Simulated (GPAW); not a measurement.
# O K edges of ZrO2, HfO2 and KTaO3

How do the cations around the absorber shape the O K edge?

Each spectrum comes from a core-hole supercell calculation (GPAW, PBE, full core hole (charged cell), supercells with 5.1 to 7.2 Å between holes, Gaussian full width 0.9 eV up to 4 eV, rising linearly to 3.5 eV at 25 eV, without spin-orbit coupling). Logs are left out.

## (1) The absorbers

| crystal | absorber's surroundings | own zero (eV) | rising edge (eV) | first and strongest maxima up to 24 eV above its own zero, eV (height) |
| --- | --- | --- | --- | --- |
| ZrO2 (P4_2/nmc) | 2 Zr at 2.08 Å and 2 Zr at 2.37 Å (distorted tetrahedral, site symmetry 2mm) | 530.8 | 530.9 | 0.7 eV (1.91), 3.7 eV (2.73), 11.1 eV (1.28) and 21.4 eV (0.96) |
| HfO2 (Fm-3m) | 4 Hf at 2.21 Å (tetrahedral, site symmetry -43m) | 531.2 | 531.2 | 0.5 eV (1.60), 3.9 eV (3.76), 8.8 eV (1.24) and 12.8 eV (1.15) |
| KTaO3 (Pm-3m) | 2 Ta at 1.99 Å (linear, site symmetry 4/mmm) | 529.2 | 530.3 | 2.4 eV (1.92), 7.7 eV (2.76), 12.7 eV (1.28) and 20.6 eV (1.11) |

The rising edge is the photon energy at which the scaled intensity first reaches 0.6 (total-energy differences plus the lowest empty eigenvalue of the charged cell, less 8.9 eV, the free-atom term for the hole's spin); it carries a common error. Such values are good to a few eV.

## (2) The spectra

Energy from 529.2 eV, the lowest zero; each curve has a mean of 1 over its first 20 eV:

```csv
E (eV),ZrO2,HfO2,KTaO3
-2.00,0.00,0.00,0.00
-1.25,0.00,0.00,0.00
-0.50,0.00,0.00,0.00
0.25,0.00,0.00,0.12
1.00,0.02,0.00,0.56
1.75,0.82,0.37,1.12
2.50,1.80,1.59,1.83
3.25,0.39,0.43,0.37
4.00,0.93,0.25,0.28
4.75,2.18,1.11,0.60
5.50,2.62,2.97,0.81
6.25,1.33,3.14,1.39
7.00,0.79,1.21,2.26
7.75,0.62,0.84,2.75
8.50,0.60,0.71,2.20
9.25,0.51,0.68,1.52
10.00,0.39,0.92,0.95
10.75,0.50,1.24,0.78
11.50,0.96,0.95,1.01
12.25,1.25,0.54,1.24
13.00,1.28,0.53,1.25
13.75,1.25,0.86,1.04
14.50,1.18,1.12,0.74
15.25,1.05,1.10,0.48
16.00,0.94,0.88,0.33
16.75,0.91,0.72,0.33
17.50,0.90,0.72,0.42
18.25,0.81,0.79,0.60
19.00,0.69,0.82,0.81
19.75,0.62,0.77,1.01
20.50,0.67,0.68,1.11
21.25,0.78,0.65,1.06
22.00,0.90,0.71,0.87
22.75,0.96,0.81,0.64
23.50,0.94,0.92,0.46
24.25,0.87,0.99,0.35
25.00,0.79,0.96,0.31
25.75,0.71,0.82,0.34
26.50,0.64,0.64,0.43
27.25,0.60,0.48,0.57
28.00,0.59,0.38,0.71
28.75,0.58,0.34,0.83
29.50,0.59,0.34,0.92
30.25,0.60,0.37,0.98
31.00,0.64,0.41,1.05
31.75,0.71,0.44,1.14
```

## (3) Reading

After the best relative shift (up to 4 eV allowed) the most alike pair, HfO2 (Fm-3m) and ZrO2 (P4_2/nmc), differs by 33 % r.m.s., the least alike, KTaO3 (Pm-3m) and ZrO2 (P4_2/nmc), by 59 %. Between 0 and 20 eV on the axis shown, these two part most near 7.8 eV, where KTaO3 (Pm-3m) is higher by 2.1. The rising edges span 0.9 eV, lowest for KTaO3 (Pm-3m). For ZrO2 (P4_2/nmc): a K edge sees empty p states; the first features are O p mixed into the empty d states of the Zr neighbours, and the broad ones above probably into the cations' higher empty bands. For HfO2 (Fm-3m): a K edge sees empty p states; the first features are O p mixed into the empty d states of the Hf neighbours, and the broad ones above probably into the cations' higher empty bands. For KTaO3 (Pm-3m): a K edge sees empty p states; the first features are O p mixed into the empty d states of the Ta neighbours, and the broad ones above probably into the cations' higher empty bands.

 Lifetime broadening is put in by hand, and intensities beyond about 20 eV depend on it. Meshes are coarse enough for small ripples in ZrO2 (P4_2/nmc), HfO2 (Fm-3m) and KTaO3 (Pm-3m). Some cells keep the holes under 6.5 Å apart, so shapes are probably not fully converged. The structures are entries of the Crystallography Open Database, used as given.

Measured cost of this study's runs, whether or not they are used above (GPAW, PBE, cutoff 500 eV), on shared hosts:

| run | formula | atoms | k-mesh | spectrum's k-mesh | empty bands | core hole | hardware | runs | wall time |
| --- | --- | --- | --- | --- | --- | --- | --- | --- | --- |
| SCF | KTaO3 | 5 | 6×6×6 | – | – | – | 4 MPI ranks of Arm Neoverse V1 | 1 | 11 s |
| SCF | KTaO3 | 20 | 3×3×3 | – | – | – | 4 MPI ranks of Arm Neoverse V1 | 1 | 48 s |
| core-level spectrum | KTaO3 | 20 | 3×3×3 | 4×4×4 | 174 | FCH | 4 MPI ranks of Arm Neoverse V1 | 1 | 3.9 min |
| SCF | HfO2 | 3 | 8×8×8 | – | – | – | 4 MPI ranks of Arm Neoverse V1 | 1 | 5.7 s |
| SCF | HfO2 | 24 | 3×3×3 | – | – | – | 4 MPI ranks of Arm Neoverse V1 | 1 | 2.1 min |
| core-level spectrum | HfO2 | 24 | 3×3×3 | 4×4×4 | 202 | FCH | 4 MPI ranks of Arm Neoverse V1 | 1 | 9.4 min |
| SCF | HfO2 | 12 | 4×4×4 | – | – | – | 4 MPI ranks of Arm Neoverse V1 | 1 | 44 s |
| SCF | ZrO2 | 6 | 7×7×5 | – | – | – | 4 MPI ranks of Arm Neoverse N1 | 1 | 27 s |
| SCF | ZrO2 | 12 | 4×4×4 | – | – | – | 4 MPI ranks of Arm Neoverse N1 | 5 | 78 to 100 s each |
| core-level spectrum | ZrO2 | 12 | 4×4×4 | 5×5×5 | 103 | FCH | 4 MPI ranks of Arm Neoverse N1 | 1 | 4.6 min |

[Logs are printed without paths, hosts, clocks, repeated set-up lines and the standing remarks that a program may print on its own settings, such as how far it seeks lower states.]

[Hosts, paths, dates, database ids (printed as entryN), source tags and the programs' standing remarks are cut or masked in the printed files.]
